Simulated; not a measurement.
# EuSbAu: parallel and opposed starts

Aim: find out whether EuSbAu carries moments, and which collinear order costs least.

Main program and level: unnamed code; PBE; plane-wave spin-polarised DFT, collinear, default PAW files, self-consistent single point.

In doubt: couplings from runs with rigid moments are approximate, which bears on exchange couplings and what follows from them.

### 1. Set-up

The structure is hexagonal, space group P6_3/mmc (No. 194). Conventional cell: a = 4.669 Å, b = 4.669 Å, c = 8.486 Å, α = 90.00°, β = 90.00°, γ = 120.00°. Nearest to Eu lie 6 Sb at 3.43 Å and 6 Au at 3.43 Å. Nearest to Sb lie 3 Au at 2.70 Å and 6 Eu at 3.43 Å. Nearest to Au lie 3 Sb at 2.70 Å and 6 Eu at 3.43 Å. Farther neighbours are not listed.

As a file:

```cif
data_structure
_symmetry_space_group_name_H-M 'P6_3/mmc'
_symmetry_Int_Tables_number 194
_cell_length_a 4.6690
_cell_length_b 4.6690
_cell_length_c 8.4860
_cell_angle_alpha 90.000
_cell_angle_beta 90.000
_cell_angle_gamma 120.000
_cell_volume 160.21
loop_
_atom_site_label
_atom_site_type_symbol
_atom_site_symmetry_multiplicity
_atom_site_Wyckoff_symbol
_atom_site_fract_x
_atom_site_fract_y
_atom_site_fract_z
_atom_site_occupancy
Eu1 Eu 2 a 0.00000 0.00000 0.00000 1
Sb1 Sb 2 c 0.33333 0.66667 0.25000 1
Au1 Au 2 d 0.33333 0.66667 0.75000 1
```

### 2. Order 1, typed as ferro ++

The first start has every moment pointing the same way.

Contents of input.yaml:

```yaml
crystal:
  lattice:
    - [4.669, 0.0, 0.0]
    - [-2.3345, 4.0434726103, 0.0]
    - [0.0, 0.0, 8.486]
  atoms:
    - { symbol: Eu, position: [0.0, 0.0, 0.0], spin: 7.0 }
    - { symbol: Eu, position: [0.0, 0.0, 0.5], spin: 7.0 }
    - { symbol: Sb, position: [0.3333333333, 0.6666666667, 0.25] }
    - { symbol: Sb, position: [0.6666666667, 0.3333333333, 0.75] }
    - { symbol: Au, position: [0.3333333333, 0.6666666667, 0.75] }
    - { symbol: Au, position: [0.6666666667, 0.3333333333, 0.25] }
magnetization:
  spin_polarized: true
kpoints:
  mp_grid: { grid: [8, 8, 4] }
hamiltonian:
  xc: pbe
scf:
  occupations: { method: fermi_dirac, width: 0.1 }
  lower_state_search: "off"
checkpoint:
  write: ground.run
  compress: false
  write_wavefunctions: false
  write_every: 100000
```

Started as:

```bash
> dft run input.yaml --threads 4 --pin off --max-ram 8192MiB --backend cpu --events-out ev --progress --plain --runs-dir out
```

Numbers of over 12 decimals in the logs are rounded to 6 here.

Output:

```text
Engine: dft, x86_64-unknown-linux-gnu
Pseudopotentials: kind: paw
Pseudopotential: Eu, paw, valence charge 17, recommended cutoff 420 eV (normal), Eu.paw
Pseudopotential: Sb, paw, valence charge 15, recommended cutoff 420 eV (normal), Sb.paw
Pseudopotential: Au, paw, valence charge 19, recommended cutoff 420 eV (normal), Au.paw
Functional definition: PBE
  parameter kappa = 0.804
  parameter beta = 0.066725
  exchange = pbe_x(kappa = kappa, mu = beta*pi^2/3)
  correlation = pbe_c(beta = beta)
Crystal: 6 atoms, lattice volume = 160.207 Å³
Basis set: ecut = 420 eV, 3155 PW (Γ)
Bands: 70, of which v1, the nominal top of the filled ones, is band 51 counted from 1 (50 counted from 0)
Symmetry: 24 space group operations
Space group: P63/mmc (ITA 194), of the structure as read, at distance tolerance 5.4e-5 Å
Magnetic group: BNS 194.263 (UNI 1493), of the structure as read, at distance tolerance 5.4e-5 Å
k-points: 30 of 256
Non-local potential: Eu, projectors of the file, l = 0: 3, l = 1: 2, l = 2: 2, l = 3: 3
Non-local potential: Sb, projectors of the file, l = 0: 2, l = 1: 2, l = 2: 2, l = 3: 2
Non-local potential: Au, projectors of the file, l = 0: 3, l = 1: 2, l = 2: 2, l = 3: 1
PAW form: soft (Blöchl's): semilocal exchange-correlation on the pseudo side does not see the compensation charge
PAW one-centre angular grid: Eu, 590 points (default); XC on 64 Gauss nodes
PAW one-centre angular grid: Sb, 590 points (default); XC on 64 Gauss nodes
PAW one-centre angular grid: Au, 590 points (default); XC on 64 Gauss nodes
Initial density: superposition of atomic densities (chi_scale 0.1, normalization cell)
Starting moments: Σ|m| = 14 μB on 2 of 6 sites
Initial wavefunctions: pseudopotential atomic-orbital guess
Functional: x = pbe(κ = 0.804, μ = 0.219515), c = pbe(β = 0.066725)
SCF iter   1: F=—  HF=-56804.009472 eV  |F-HF|=—  |Δ(HF+E_count)|=         —  Δρ=2.33e-1 (↑2.33e-1 ↓1.69e-1)  dr2=1.76e1  dr2_m=5.78e1  M=14.372 μB ∫|m|=15.031 μB  β_m=1.00  ethr=3.10e-3  ⟨swp⟩=6.1  Hψ=14843  notcnv=0
preconditioner: auto → Kerker (q_TF=auto, 2.531 Å⁻¹)  [metal: Δε(μ)=0.029 eV  Ē_g=8.881 eV  σ=0.100 eV  W_gap=0.07  n_scr=36 (ndim 8)  ℏωp=23.1 eV  f_vac=0.000  D(μ)=2.41/eV (n_scr^D=10)]
spin=Collinear: Kerker preconditioning applied to the charge; magnetization (m = ρ↑ − ρ↓) channel mixes plain (no charge-response kernel on spin).
SCF iter   2: F=—  HF=-56789.546890 eV  |F-HF|=—  |Δ(HF+E_count)|=    1.45e1  Δρ=4.26e-2 (↑4.26e-2 ↓2.55e-2)  dr2=2.97e0  dr2_m=1.32e0  M=14.086 μB ∫|m|=14.548 μB  β_m=1.00  ethr=3.10e-3  ⟨swp⟩=3.5  Hψ=10592  notcnv=0  defer=120
SCF iter   3: F=—  HF=-56795.806201 eV  |F-HF|=—  |Δ(HF+E_count)|=    6.26e0  Δρ=7.90e-3 (↑7.90e-3 ↓6.78e-3)  dr2=2.17e-1  dr2_m=2.35e-2  M=13.969 μB ∫|m|=14.226 μB  β_m=0.30  ethr=2.91e-3  ⟨swp⟩=3.2  Hψ=7543  notcnv=0  defer=148
SCF iter   4: F=—  HF=-56800.389560 eV  |F-HF|=—  |Δ(HF+E_count)|=    4.58e0  Δρ=1.37e-2 (↑1.37e-2 ↓6.00e-3)  dr2=5.17e-1  dr2_m=4.02e-2  M=14.017 μB ∫|m|=14.318 μB  β_m=1.00  ethr=2.13e-4  ⟨swp⟩=2.2  Hψ=8813  notcnv=0  defer=264
SCF iter   5: F=—  HF=-56803.597898 eV  |F-HF|=—  |Δ(HF+E_count)|=    3.21e0  Δρ=1.31e-2 (↑1.31e-2 ↓5.22e-3)  dr2=4.57e-1  dr2_m=3.41e-2  M=14.009 μB ∫|m|=14.264 μB  β_m=1.00  ethr=2.13e-4  ⟨swp⟩=2.7  Hψ=7738  notcnv=0  defer=270
SCF iter   6: F=—  HF=-56812.675523 eV  |F-HF|=—  |Δ(HF+E_count)|=    9.08e0  Δρ=3.46e-1 (↑3.46e-1 ↓2.01e-2)  dr2=1.89e2  dr2_m=4.28e1  M=8.271 μB ∫|m|=8.382 μB  β_m=0.30  ethr=2.13e-4  ⟨swp⟩=4.9  Hψ=12100  notcnv=0  defer=379
SCF iter   7: F=—  HF=-56804.723338 eV  |F-HF|=—  |Δ(HF+E_count)|=    7.95e0  Δρ=4.81e-2 (↑4.81e-2 ↓4.07e-2)  dr2=1.19e-1  dr2_m=2.89e0  M=13.968 μB ∫|m|=14.147 μB  β_m=1.00  ethr=2.13e-4  ⟨swp⟩=6.5  Hψ=15241  notcnv=0  defer=162
SCF iter   8: F=—  HF=-56803.806579 eV  |F-HF|=—  |Δ(HF+E_count)|=   9.17e-1  Δρ=1.18e-2 (↑1.18e-2 ↓2.42e-3)  dr2=2.70e-1  dr2_m=3.54e-2  M=13.903 μB ∫|m|=14.063 μB  β_m=0.30  ethr=1.17e-4  ⟨swp⟩=3.5  Hψ=8762  notcnv=0  defer=162
SCF iter   9: F=—  HF=-56804.839654 eV  |F-HF|=—  |Δ(HF+E_count)|=    1.03e0  Δρ=3.67e-3 (↑3.67e-3 ↓1.98e-3)  dr2=5.57e-3  dr2_m=1.13e-2  M=13.971 μB ∫|m|=14.180 μB  β_m=1.00  ethr=1.17e-4  ⟨swp⟩=2.3  Hψ=7557  notcnv=0  defer=188
SCF iter  10: F=—  HF=-56805.323565 eV  |F-HF|=—  |Δ(HF+E_count)|=   4.84e-1  Δρ=4.58e-3 (↑4.58e-3 ↓5.24e-4)  dr2=2.59e-2  dr2_m=9.25e-3  M=13.952 μB ∫|m|=14.146 μB  β_m=0.30  ethr=5.46e-6  ⟨swp⟩=3.1  Hψ=7998  notcnv=0  defer=188
[...]
SCF iter  14: F=—  HF=-56805.846590 eV  |F-HF|=—  |Δ(HF+E_count)|=   3.57e-2  Δρ=1.14e-3 (↑1.14e-3 ↓2.86e-4)  dr2=3.08e-3  dr2_m=3.31e-4  M=13.975 μB ∫|m|=14.188 μB  β_m=0.30  ethr=2.80e-6  ⟨swp⟩=2.2  Hψ=6055  notcnv=0  defer=256
Mixer restart at iter 14: flushing history
spin-set hold released at iteration 14 (site moments contracting): the magnetisation degrees of freedom join the quasi-Newton model from the next iteration; the mixer history was flushed
SCF iter  15: F=—  HF=-56805.862160 eV  |F-HF|=—  |Δ(HF+E_count)|=   1.56e-2  Δρ=8.92e-4 (↑8.92e-4 ↓2.95e-4)  dr2=4.40e-4  dr2_m=5.09e-4  M=13.968 μB ∫|m|=14.174 μB  β_m=0.46  ethr=2.80e-6  ⟨swp⟩=2.5  Hψ=7257  notcnv=0  defer=260
SCF iter  16: F=—  HF=-56805.878837 eV  |F-HF|=—  |Δ(HF+E_count)|=   1.67e-2  Δρ=4.00e-3 (↑4.00e-3 ↓2.80e-4)  dr2=2.67e-2  dr2_m=5.29e-3  M=13.985 μB ∫|m|=14.209 μB  β_m=0.26  ethr=4.31e-7  ⟨swp⟩=2.7  Hψ=7805  notcnv=0  defer=260  recentre
SCF iter  17: F=—  HF=-56805.876471 eV  |F-HF|=—  |Δ(HF+E_count)|=   2.37e-3  Δρ=6.30e-4 (↑6.30e-4 ↓2.24e-4)  dr2=2.02e-4  dr2_m=2.65e-4  M=13.969 μB ∫|m|=14.175 μB  β_m=0.68  ethr=4.31e-7  ⟨swp⟩=2.5  Hψ=7404  notcnv=0  defer=270
SCF iter  18: F=—  HF=-56805.878005 eV  |F-HF|=—  |Δ(HF+E_count)|=   1.53e-3  Δρ=4.18e-4 (↑4.18e-4 ↓6.70e-5)  dr2=1.66e-4  dr2_m=8.50e-5  M=13.970 μB ∫|m|=14.176 μB  β_m=0.84  ethr=1.98e-7  ⟨swp⟩=2.0  Hψ=6623  notcnv=0  defer=273
SCF iter  19: F=—  HF=-56805.877999 eV  |F-HF|=—  |Δ(HF+E_count)|=   5.98e-6  Δρ=5.90e-5 (↑5.90e-5 ↓1.09e-5)  dr2=7.40e-6  dr2_m=8.93e-7  M=13.971 μB ∫|m|=14.178 μB  β_m=0.78  ethr=1.63e-7  ⟨swp⟩=2.0  Hψ=4486  notcnv=0  defer=273
SCF iter  20: F=—  HF=-56805.877993 eV  |F-HF|=—  |Δ(HF+E_count)|=   5.29e-6  Δρ=1.56e-5 (↑1.56e-5 ↓2.07e-6)  dr2=3.74e-7  dr2_m=9.22e-8  M=13.971 μB ∫|m|=14.179 μB  β_m=0.89  ethr=7.26e-9  ⟨swp⟩=1.6  Hψ=4456  notcnv=0  defer=279
SCF iter  21: F=—  HF=-56805.877993 eV  |F-HF|=—  |Δ(HF+E_count)|=   1.63e-8  Δρ=9.87e-6 (↑9.87e-6 ↓1.18e-6)  dr2=1.85e-7  dr2_m=3.24e-8  M=13.971 μB ∫|m|=14.179 μB  β_m=0.95  ethr=3.67e-10  ⟨swp⟩=1.1  Hψ=3928  notcnv=0  defer=279
SCF iter  22: F=-56805.877993 eV  HF=-56805.877993 eV  |F-HF|=5.60e-10  |Δ(HF+E_count)|=   1.42e-8  Δρ=1.27e-6 (↑1.27e-6 ↓4.79e-7)  dr2=3.04e-9  dr2_m=5.26e-10  M=13.971 μB ∫|m|=14.179 μB  ethr=9.80e-11  ⟨swp⟩=9.1  Hψ=13678  notcnv=0
SCF 1 converged in 22 iterations: F = -56805.877993 eV  dr2 = 3.04e-9
  greatest PAW one-centre occupation: 1.000 electrons in one spin orbital (limit 2), on the Au atom at site 5 (counted from 0), in its partial waves of l = 0
SCF converged after 22 iterations
Magnetization: 13.9710 μB (57.9855 up, 44.0145 down)
Absolute magnetization: 14.1858 μB (∫|ρ↑−ρ↓|, with the PAW one-centre terms)
Spin contamination: 0.0511 ħ² per cell (⟨S²⟩ above its minimum at these occupations)
Per-site moments (μB) at R_I (Å): [(6.831965, 1.415018), (6.831965, 1.415018), (-0.030141, 1.111955), (-0.030141, 1.111955), (-0.00424494, 1.111955), (-0.00424494, 1.111955)]
Free energy (F): -56805.877993 eV
Harris-Foulkes:  -56805.877993 eV  (|F-HF|=5.60e-10)
Internal energy: -56805.733803 eV  (E = F + TS)
E sigma→0 (E₀):  -56805.805898 eV
Entropy (-TS):   -0.144191 eV (-24.032 meV/atom)
Fermi energy:    13.337524 eV
--- Per-component energies (eV) ---
  E_band       = -910.560313
  E_kinetic    = 2332.450732
  E_local      = -11614.320051  (includes V_loc(G=0)·N_el)
  E_nonlocal   = 1815.263214
  E_hartree    = 4935.125767
  E_xc         = -1091.891498
  E_vxc        = -1154.827524  (∫ρ·V_xc dr)
  E_paw        = -41340.919917  (= ΣΔE_a)
  E_vpaw       = -2159.383567  (= ΣTr[D̂ρ^β])
  E_aug_tail   = 0.002859  (compensation charges beyond the density's cutoff)
  E_ewald      = -11841.444909
  E_smearing   = -0.144191  (= −TS)
  E_closure    = -0.000000  (closes the sum)
  Σ components = -56805.877993   (vs F -56805.877993, Δ=0.00e0)
```

The job ended after 12 s (4 threads of AMD EPYC 9R14 (Zen 4), shared host; peak memory 0.92 GiB; 43 s of CPU time).

Reading the cycles: dr2 is the Hartree energy of the density residual (eV), the measure of convergence; HF is the Harris–Foulkes estimate of the energy, which meets the free energy F at convergence.

Site moment by atom:

```tsv
atom	site moment (μB)
Eu1	6.83
Eu2	6.83
Sb3	-0.03
Sb4	-0.03
Au5	0.00
Au6	0.00
```

The run ends ferromagnetic, with moments up to 6.83 μB.

### 3. Order 2, typed as antiferro +−

Opposed moments come next; the k mesh has the same density, so that energies compare.

Edit input.yaml of step 2 so:

```diff
@@ -7,3 +7,3 @@
     - { symbol: Eu, position: [0.0, 0.0, 0.0], spin: 7.0 }
-    - { symbol: Eu, position: [0.0, 0.0, 0.5], spin: 7.0 }
+    - { symbol: Eu, position: [0.0, 0.0, 0.5], spin: -7.0 }
     - { symbol: Sb, position: [0.3333333333, 0.6666666667, 0.25] }
```

Output:

```text
[...]
Crystal: 6 atoms, lattice volume = 160.207 Å³
Basis set: ecut = 420 eV, 3155 PW (Γ)
Bands: 70, of which v1, the nominal top of the filled ones, is band 51 counted from 1 (50 counted from 0)
Symmetry: 12 space group operations
[...]
k-points: 35 of 256
[...]
Starting moments: Σ|m| = 14 μB on 2 of 6 sites
Starting magnetic order: altermagnet, g-wave, bulk spin-momentum locking; spin-degenerate planes through Γ normal to [0 0 1], [1 -1 0], [1 2 0], [2 1 0] of the run's lattice
[...]
SCF iter   1: F=—  HF=-56804.086749 eV  |F-HF|=—  |Δ(HF+E_count)|=         —  Δρ=2.03e-1 (↑2.03e-1 ↓2.03e-1)  dr2=1.78e1  dr2_m=5.75e1  M=-0.000 μB ∫|m|=14.917 μB  β_m=1.00  ethr=3.10e-3  ⟨swp⟩=6.1  Hψ=17978  notcnv=0  defer=1
[...]
SCF iter  15: F=—  HF=-56805.848081 eV  |F-HF|=—  |Δ(HF+E_count)|=   3.73e-3  Δρ=3.62e-4 (↑3.62e-4 ↓3.33e-4)  dr2=5.14e-4  dr2_m=6.04e-5  M=0.000 μB ∫|m|=14.034 μB  β_m=0.30  ethr=4.24e-8  ⟨swp⟩=2.0  Hψ=7482  notcnv=0  defer=580
[...]
spin-set hold released at iteration 15 (site moments' squared step at or under half its running peak, from the soft ceiling on): the magnetisation degrees of freedom join the quasi-Newton model from the next iteration; the mixer history was flushed
SCF iter  16: F=—  HF=-56805.849455 eV  |F-HF|=—  |Δ(HF+E_count)|=   1.37e-3  Δρ=3.69e-4 (↑3.69e-4 ↓2.95e-4)  dr2=1.49e-4  dr2_m=1.22e-4  M=-0.001 μB ∫|m|=14.023 μB  β_m=0.39  ethr=4.24e-8  ⟨swp⟩=2.0  Hψ=7488  notcnv=0  defer=580
[...]
SCF iter  23: F=-56805.850842 eV  HF=-56805.850842 eV  |F-HF|=1.63e-9  |Δ(HF+E_count)|=   1.42e-8  Δρ=1.33e-6 (↑1.33e-6 ↓5.63e-7)  dr2=4.81e-9  dr2_m=7.83e-10  M=-0.000 μB ∫|m|=14.027 μB  ethr=9.80e-11  ⟨swp⟩=1.1  Hψ=10680  notcnv=0
SCF 1 converged in 23 iterations: F = -56805.850842 eV  dr2 = 4.81e-9
[...]
SCF converged after 23 iterations
Magnetization: -0.0000 μB (51.0000 up, 51.0000 down)
Absolute magnetization: 14.0310 μB (∫|ρ↑−ρ↓|, with the PAW one-centre terms)
[...]
Per-site moments (μB) at R_I (Å): [(6.821377, 1.415018), (-6.821394, 1.415018), (1.3491686415707392e-7, 1.111955), (1.3491686458326374e-7, 1.111955), (1.9397569048067503e-8, 1.111955), (1.9397568410764976e-8, 1.111955)]
Free energy (F): -56805.850842 eV
[...]
Internal energy: -56805.702722 eV  (E = F + TS)
E sigma→0 (E₀):  -56805.776782 eV
Entropy (-TS):   -0.148119 eV (-24.687 meV/atom)
Fermi energy:    13.393350 eV
[...]
```

Elapsed: 14 s, on 4 threads; peak memory 0.98 GiB.

Site moment by atom:

```tsv
atom	site moment (μB)
Eu1	6.82
Eu2	-6.82
Sb3	0.00
Sb4	0.00
Au5	0.00
Au6	0.00
```

The run ends antiferromagnetic, with moments up to 6.82 μB, 4.53 meV an atom above the first run in free energy.

### 4. Order 3, typed as antiferro q=(0,1/2,0) +−−+

Wavevectors q are in fractions of the reciprocal vectors of the first cell as typed.

The cell is doubled to 12 atoms to hold this order.

input.yaml, the sections that differ from step 3:

```yaml
crystal:
  lattice:
    - [4.669, 0.0, 0.0]
    - [-4.669, 8.0869452206, 0.0]
    - [0.0, 0.0, 8.486]
  atoms:
    - { symbol: Eu, position: [0.0, 0.0, 0.0], spin: 7.0 }
    - { symbol: Eu, position: [0.0, 0.5, 0.0], spin: -7.0 }
    - { symbol: Eu, position: [0.0, 0.0, 0.5], spin: -7.0 }
    - { symbol: Eu, position: [0.0, 0.5, 0.5], spin: 7.0 }
    - { symbol: Sb, position: [0.3333333333, 0.3333333334, 0.25] }
    - { symbol: Sb, position: [0.3333333333, 0.8333333333, 0.25] }
    - { symbol: Sb, position: [0.6666666667, 0.1666666666, 0.75] }
    - { symbol: Sb, position: [0.6666666667, 0.6666666666, 0.75] }
    - { symbol: Au, position: [0.3333333333, 0.3333333334, 0.75] }
    - { symbol: Au, position: [0.3333333333, 0.8333333333, 0.75] }
    - { symbol: Au, position: [0.6666666667, 0.1666666666, 0.25] }
    - { symbol: Au, position: [0.6666666667, 0.6666666666, 0.25] }
kpoints:
  mp_grid: { grid: [8, 4, 4] }
# magnetization, hamiltonian, scf, checkpoint: as in step 3
```

Output:

```text
[...]
Crystal: 12 atoms, lattice volume = 320.414 Å³
Basis set: ecut = 420 eV, 6273 PW (Γ)
Bands: 140, of which v1, the nominal top of the filled ones, is band 102 counted from 1 (101 counted from 0)
Symmetry: 8 space group operations
[...]
k-points: 39 of 128
[...]
Starting moments: Σ|m| = 28 μB on 4 of 12 sites
[...]
Free energy (F): -113611.698547 eV
[...]
Internal energy: -113611.395603 eV  (E = F + TS)
E sigma→0 (E₀):  -113611.547075 eV
Entropy (-TS):   -0.302944 eV (-25.245 meV/atom)
Fermi energy:    13.389249 eV
[...]
[key lines of the parts left out:]
SCF converged after 20 iterations
Magnetization: 0.0000 μB (102.0000 up, 102.0000 down)
```

Run time: 26 s. Hardware: 4 threads; peak memory 2.5 GiB.

Site moment by atom:

```tsv
atom	site moment (μB)
Eu1	6.82
Eu2	-6.82
Eu3	-6.82
Eu4	6.82
Sb5	0.00
Sb6	0.00
Sb7	0.00
Sb8	0.00
Au9	0.00
Au10	0.00
Au11	0.00
Au12	0.00
```

The run ends antiferromagnetic, with moments up to 6.82 μB, 4.79 meV an atom above the first run in free energy.

### 5. Start 4: antiferro q=(0,1/2,1/2) +−+−

The density is converged from the given moments; the state reached depends on that start.

The cell is doubled to 12 atoms to hold this order.

This run holds the same structure in another cell (c 8.486 → 9.686 Å, α 90.0 → 61.2°, β 90.0 → 103.9°).

input.yaml, the sections that differ from step 4:

```yaml
crystal:
  lattice:
    - [4.669, 0.0, 0.0]
    - [-4.669, 8.0869452206, 0.0]
    - [-2.3345, 4.0434726103, 8.486]
  atoms:
    - { symbol: Eu, position: [0.0, 0.0, 0.0], spin: 7.0 }
    - { symbol: Eu, position: [0.0, 0.5, 0.0], spin: -7.0 }
    - { symbol: Eu, position: [0.0, 0.75, 0.5], spin: 7.0 }
    - { symbol: Eu, position: [0.0, 0.25, 0.5], spin: -7.0 }
    - { symbol: Sb, position: [0.3333333333, 0.2083333333, 0.25] }
    - { symbol: Sb, position: [0.3333333333, 0.7083333333, 0.25] }
    - { symbol: Sb, position: [0.6666666667, 0.7916666666, 0.75] }
    - { symbol: Sb, position: [0.6666666667, 0.2916666666, 0.75] }
    - { symbol: Au, position: [0.3333333333, 0.9583333334, 0.75] }
    - { symbol: Au, position: [0.3333333333, 0.4583333333, 0.75] }
    - { symbol: Au, position: [0.6666666667, 0.0416666666, 0.25] }
    - { symbol: Au, position: [0.6666666667, 0.5416666666, 0.25] }
kpoints:
  mp_grid: { grid: [8, 8, 8] }
# magnetization, hamiltonian, scf, checkpoint: as in step 4
```

Output:

```text
[...]
Crystal: 12 atoms, lattice volume = 320.414 Å³
Basis set: ecut = 420 eV, 6291 PW (Γ)
Bands: 140, of which v1, the nominal top of the filled ones, is band 102 counted from 1 (101 counted from 0)
Symmetry: 4 space group operations
[...]
k-points: 95 of 512 (time reversal used)
[...]
Starting moments: Σ|m| = 28 μB on 4 of 12 sites
[...]
Free energy (F): -113611.701384 eV
[...]
Internal energy: -113611.404234 eV  (E = F + TS)
E sigma→0 (E₀):  -113611.552809 eV
Entropy (-TS):   -0.297150 eV (-24.762 meV/atom)
Fermi energy:    13.403210 eV
[...]
[key lines of the parts left out:]
SCF converged after 22 iterations
Magnetization: 0.0000 μB (102.0000 up, 102.0000 down)
```

It took 2.2 min on 4 threads; peak memory 4.5 GiB.

The run ends antiferromagnetic, with moments up to 6.82 μB, 4.55 meV an atom above the first run in free energy.

### 6. Ranking

Lowest of the starts tried; no proof of the ground state. Ranking, by row:

```tsv
typed order	final state	order kept	energy over the lowest (meV an atom)	energy (meV a magnetic atom)	largest moment (μB)	net moment (μB a cell)	atoms
ferro ++	ferromagnetic	yes	0	0	6.832	13.97	6
antiferro +-	antiferromagnetic	yes	4.525	13.58	6.821	0	6
antiferro q=(0,1/2,1/2) +-+-	antiferromagnetic	yes	4.55	13.65	6.821	0	12
antiferro q=(0,1/2,0) +--+	antiferromagnetic	yes	4.787	14.36	6.817	0	12
```

### 7. Do the couplings give these energies?

Couplings from a run on the lowest state (rigid moments), the nearest shells, then any above a tenth of the largest J:

```tsv
pair	distance (Å)	mean J (meV)	range within the shell (meV)
Eu–Eu	4.24	1.15	0
Eu–Eu	4.67	0.565	0
Eu–Eu	6.31	0.165	0
Eu–Eu	8.09	-0.0158	0
Eu–Eu	8.49	0.0787	0
Eu–Eu	9.13	0.0876	0
Eu–Eu	9.34	0.0748	0
Eu–Eu	9.69	0.0214	0
```

With E = −Σ J e·e over ordered pairs, summed pair by pair out to 10.26 Å, the orders cost (meV a magnetic atom):

```tsv
typed order	self-consistent	from the couplings
ferro ++	0.0	0.0
antiferro +-	13.6	11.3
antiferro q=(0,1/2,1/2) +-+-	13.7	10.5
antiferro q=(0,1/2,0) +--+	14.4	12.0
```

### 8. Results

| Quantity | Value |
| --- | --- |
| lowest state found | ferromagnetic (typed ferro ++) |
| largest site moment in that state | 6.83 μB |
| net moment a cell in that state | 14.0 μB |
| next state | antiferromagnetic, 13.6 meV a magnetic atom higher |

What this shows: Of the runs that finished, the ferromagnetic state from the start «ferro ++» lies lowest, with moments up to 6.83 μB, 14 meV a magnetic atom below the next, an antiferromagnetic state. The moments on Eu change by no more than 1 % between the orders, so they keep their size. The couplings rank the orders otherwise than the self-consistent runs; why was not tested.

**Limits.** The k meshes of the cells are not all equivalent, which blurs small differences. Only free energies at a smearing of 0.1 eV are compared; with states at the Fermi level the differences shift at zero width. Only 4 distinct end states were reached, which is no proof of the ground state: further patterns and wavevectors are not in the ranking. The cell is a database entry; whether it is the phase that this substance takes at low temperature was not checked, so the results belong to this structure alone. The program's own search for lower states was off in the run that this rests on. Without a U the 4f levels lie too near the Fermi level, which distorts moments, couplings and any orbital moment. The 4f shell is half filled, so it carries no orbital moment to first order.

[Logs and program files are shortened in this print: banners, set-up blocks, solver, clock and traceback lines can be left out without a mark of their own.]

[Logs are printed without paths, hosts, clocks, repeated set-up lines and the standing remarks that a program may print on its own settings, such as how far it seeks lower states.]

[Hosts, paths, dates, database ids (printed as entryN), source tags and the programs' standing remarks are cut or masked in the printed files.]

[Where a cell is said to come from a database of computed structures, the database is the Materials Project.]
